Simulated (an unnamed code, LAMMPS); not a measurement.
# Scattering from amorphous Zn22Hg13S35 after ab initio dynamics

How the cell was made: 70 atoms (22 Zn, 13 Hg, 35 S) placed at random at 5.53 g/cm^3, melted at 2500 K for 10 ps at fixed volume with the Stillinger-Weber II-VI potential (Zhou et al., Phys. Rev. B 88, 085309 (2013)). Quenched from 2500 K to 500 K at 100 K/ps and fixed volume, held 5 ps. It then ran for 0.14 ps of ab initio molecular dynamics with the unnamed code (PBEsol, PAW, plane waves); the last two thirds are averaged (49 frames, mean temperature 720 K). Composition: Zn 31.4, Hg 18.6, S 50.0 atom %, 70 atoms, 5.525 g/cm³.

The question is how far the functional moves the structure, and what X-rays and neutrons would then show.

The step of 2 fs has to resolve the fastest vibration, that of the lightest atoms and stiffest bonds. The volume is fixed, since the run is too short for a cell to find its own; the mean pressure then hints how far the functional is from its own density, with errors up to a few GPa from cell size, k-points and loose SCF steps (the program warns of the last). One k-point, Γ, is the usual economy for a cell of this size. Smeared occupations keep the forces smooth should levels come near the Fermi energy.

Contents of input.yaml:

```yaml
crystal:
  lattice:
    - [11.5811, 0.0, 0.0]
    - [0.0, 11.5811, 0.0]
    - [0.0, 0.0, 11.5811]
  atoms:
    - { symbol: Zn, position: [0.62825, 0.51948, 0.93703] }
    - { symbol: Zn, position: [0.28334, 0.8243, 0.47057] }
    - { symbol: Zn, position: [0.15311, 0.1538, 0.55861] }
    - { symbol: Zn, position: [0.49994, 0.72821, 0.75256] }
[... 64 atom lines left out ...]
    - { symbol: S, position: [0.70448, 0.80184, 0.66792] }
    - { symbol: S, position: [0.62501, 0.58661, 0.14999] }
kpoints:
  mp_grid: { grid: [1, 1, 1] }
hamiltonian:
  xc: pbesol
scf:
  occupations: { method: fermi_dirac, width: 0.05 }
output:
  forces: true
  stress: true
md:
  timestep: 2.0
  n_steps: 72
  ensemble: nve
  temperature: 300
  initial_velocities: maxwell_boltzmann
  seed: 6051
```

```console
$ dft run input.yaml --threads 4 --pin off --max-ram 8192MiB --backend cpu --events-out ev --progress --plain --runs-dir out
```

```text
Warning: md: disabling space-group detection — thermal motion breaks the input geometry's symmetry, so no spatial operation reduces the k-mesh or symmetrises the density; time reversal is kept, so that k and −k are [...]
Warning: output.stress: scf.convergence.dr2_threshold = 7e-8 eV (the default of an md: trajectory) is looser than the 7e-9 eV advised for a printed stress (1e-10 eV for each atom of the cell: 70). What an SCF threshold [...]
Warning: RAYON_NUM_THREADS=4 ignored (pool sized by the plan → 4); use --threads N
Engine: dft, aarch64-unknown-linux-gnu
Pseudopotential: Zn, paw, valence charge 12, recommended cutoff 420 eV (normal), Zn.paw
Pseudopotential: Hg, paw, valence charge 20, recommended cutoff 420 eV (normal), Hg.paw
Pseudopotential: S, paw, valence charge 6, recommended cutoff 420 eV (normal), S.paw
Functional definition: PBEsol
Crystal: 70 atoms, lattice volume = 1553.279 Å³
Basis set: ecut = 420 eV, 30551 PW (Γ), exchange–correlation on 160×160×160 points (8 copies of the dense FFT grid, shifted against one another)
Bands: 441, of which v1, the nominal top of the filled ones, is band 367 counted from 1 (366 counted from 0)
k-points: 1
[... other set-up lines, SCF lines and steps between those shown are left out ...]
md step     0: t =     0.00 fs  T =   300.0 K  F+E_penalty+E_count = -280845.93598441 eV  E_kin = 2.675682 eV  conserved = -280843.26030243 eV  P_inst = -4.9864 GPa  (11 SCF iters)
md step     8: t =    16.00 fs  T =   399.4 K  F+E_penalty+E_count = -280846.82374231 eV  E_kin = 3.562341 eV  conserved = -280843.26140140 eV  P_inst = -4.8618 GPa  (3 SCF iters)
md step    16: t =    32.00 fs  T =   579.6 K  F+E_penalty+E_count = -280848.43344728 eV  E_kin = 5.169718 eV  conserved = -280843.26372888 eV  P_inst = -4.2184 GPa  (3 SCF iters)
md step    24: t =    48.00 fs  T =   654.5 K  F+E_penalty+E_count = -280849.10085905 eV  E_kin = 5.837759 eV  conserved = -280843.26310025 eV  P_inst = -3.0766 GPa  (4 SCF iters)
md step    32: t =    64.00 fs  T =   650.5 K  F+E_penalty+E_count = -280849.06628756 eV  E_kin = 5.801422 eV  conserved = -280843.26486593 eV  P_inst = -1.8770 GPa  (4 SCF iters)
md step    40: t =    80.00 fs  T =   769.7 K  F+E_penalty+E_count = -280850.13202852 eV  E_kin = 6.864553 eV  conserved = -280843.26747543 eV  P_inst = -1.7006 GPa  (10 SCF iters)
md step    48: t =    96.00 fs  T =   812.0 K  F+E_penalty+E_count = -280850.50829188 eV  E_kin = 7.242044 eV  conserved = -280843.26624740 eV  P_inst = -1.7310 GPa  (5 SCF iters)
md step    56: t =   112.00 fs  T =   766.5 K  F+E_penalty+E_count = -280850.10279274 eV  E_kin = 6.836792 eV  conserved = -280843.26600052 eV  P_inst = -1.7254 GPa  (4 SCF iters)
md step    64: t =   128.00 fs  T =   668.7 K  F+E_penalty+E_count = -280849.22630033 eV  E_kin = 5.963938 eV  conserved = -280843.26236266 eV  P_inst = -1.5853 GPa  (4 SCF iters)
md step    72: t =   144.00 fs  T =   668.6 K  F+E_penalty+E_count = -280849.22510456 eV  E_kin = 5.962879 eV  conserved = -280843.26222590 eV  P_inst = -1.3000 GPa  (12 SCF iters)
[... last step's energies and forces left out ...]
--- MD trajectory: 72 steps, t = 0.0 → 144.0 fs ---
  final state: T = 668.6 K   F+E_penalty+E_count = -280849.22510456 eV   E_kin = 5.962879 eV
  conserved energy: peak-to-peak 9.144e-3 eV (1.306e-4 eV/atom) over 144.0 fs
```

Time and hardware: 17 min on 4 threads of Arm Neoverse V1, with other jobs on the host, peak memory 2.4 GiB.

S(Q) is the Faber–Ziman total, Σ ci cj fi fj (Sij − 1)/⟨f⟩² + 1. Below 4 Å⁻¹ the partials are summed on the cell's own reciprocal vectors (from 0.54 Å⁻¹) and folded with a Gaussian of σ = 0.12 Å⁻¹; above it they are transforms of g(r) out to 7.9 Å, tapered over the last 40 %. The fold lowers sharp peaks, and with so few vectors their positions are good to about 0.1 Å⁻¹. X-rays take neutral-atom form factors, neutrons coherent lengths (Zn 5.68, Hg 12.595, S 2.847 fm). Absorption by Hg is ignored. G(r) = 4πrρ₀[g(r) − 1] carries the resolution of a Lorch-windowed transform up to 20 Å⁻¹. The patterns are simulated, not measured. Spin–orbit coupling is left out. The cell is small: beyond half the box only the part of each shell inside it is counted, and low-Q values rest on few vectors.

| pair | counted to (Å) | mean distance, DFT (Å) | neighbours, DFT | mean distance, start (Å) | neighbours, start |
| --- | --- | --- | --- | --- | --- |
| Zn–S | 3.06 | 2.44 | 4.09 | 2.51 | 4.23 |
| Hg–S | 3.30 | 2.76 | 3.55 | 2.76 | 3.69 |
| S–S | 5.08 | 4.06 | 12.47 | 4.06 | 12.40 |
| Zn–Zn | 4.62 | 3.93 | 6.64 | 3.96 | 6.73 |

Neighbours are of the second element around the first, counted to the first minimum of the DFT pair function in both columns; the start is one frame.

| Q (Å⁻¹) | X-ray | neutron |
| --- | --- | --- |
| 1.0 | -0.08 | -0.09 |
| 1.3 | -0.09 | -0.06 |
| 1.6 | 0.24 | 0.27 |
| 1.9 | 1.43 | 1.38 |
| 2.2 | 1.54 | 1.48 |
| 2.5 | 0.84 | 0.82 |
| 2.8 | 0.82 | 0.83 |
| 3.1 | 0.92 | 0.97 |
| 3.4 | 1.26 | 1.32 |
| 3.7 | 1.14 | 1.16 |
| 4.0 | 0.98 | 0.94 |
| 4.3 | 0.81 | 0.78 |
| 4.6 | 0.88 | 0.86 |
| 4.9 | 0.97 | 0.95 |
| 5.2 | 1.05 | 1.04 |
| 5.5 | 1.11 | 1.12 |
| 5.8 | 1.08 | 1.10 |
| 6.1 | 1.01 | 1.01 |
| 6.4 | 0.96 | 0.96 |
| 6.7 | 0.93 | 0.95 |
| 7.0 | 0.98 | 0.97 |
| 7.3 | 1.05 | 1.00 |
| 7.6 | 0.99 | 0.98 |
| 7.9 | 0.96 | 0.98 |
| 8.2 | 1.03 | 1.04 |
| 8.5 | 1.05 | 1.05 |
| 8.8 | 1.01 | 1.02 |
| 9.1 | 0.98 | 0.99 |
| 9.4 | 0.96 | 0.97 |
| 9.7 | 0.98 | 0.98 |
| 10.0 | 1.04 | 1.02 |
| 10.3 | 1.03 | 1.01 |
| 10.6 | 0.98 | 0.98 |
| 10.9 | 0.98 | 1.00 |
| 11.2 | 1.00 | 1.01 |
| 11.5 | 1.01 | 1.00 |
| 11.8 | 1.01 | 1.01 |

Maxima of G(r), r in Å (Å⁻²): X-ray: 2.54 (0.16), 3.82 (1.56), 6.28 (0.63), 7.04 (1.72); neutron: 2.47 (0.36), 3.83 (1.45), 5.83 (0.15), 6.29 (0.47), 7.04 (1.39).

Bonded neighbours (only these pairs count: cutoffs Zn–S 3.06 Å, Hg–S 3.3 Å): Zn: 3 4.5 %, 4 83 %, 5 12 %; Hg: 1 7.7 %, 2 12 %, 3 22 %, 4 38 %, 5 16 %, 6 4.6 %; S: 1 1.3 %, 2 4.4 %, 3 26 %, 4 41 %, 5 26 %, 6 0.8 %. For Hg–S g doesn't fall to zero at the cutoff, so those shares hang on where it is put. S–Zn–S peak at 106°, S–Hg–S peak at 110° and Zn–S–Zn peak at 116°. These counts come from 15 frames.

**Reading.** The functional takes the mean Zn–S distance from 2.505 to 2.441 Å (-2.6 %, thermal motion included) and its count from 4.23 to 4.09. The run was started at 300 K and warmed, since the classical structure sheds energy on the DFT surface. At this density the functional gives a mean pressure of -1.6 GPa, so it would shrink the cell if let. Anions around each cation, with the position of the first peak: Hg 3.6 (Hg–S 2.67 Å, to 3.30 Å, a soft count) and Zn 4.1 (Zn–S 2.33 Å, to 3.06 Å). The count across the cutoff moves, by bonds made or broken or by vibration alone; a real comparison needs a melt and quench at this level.

[Logs are printed without paths, hosts, clocks, repeated set-up lines and the standing remarks that a program may print on its own settings, such as how far it seeks lower states.]
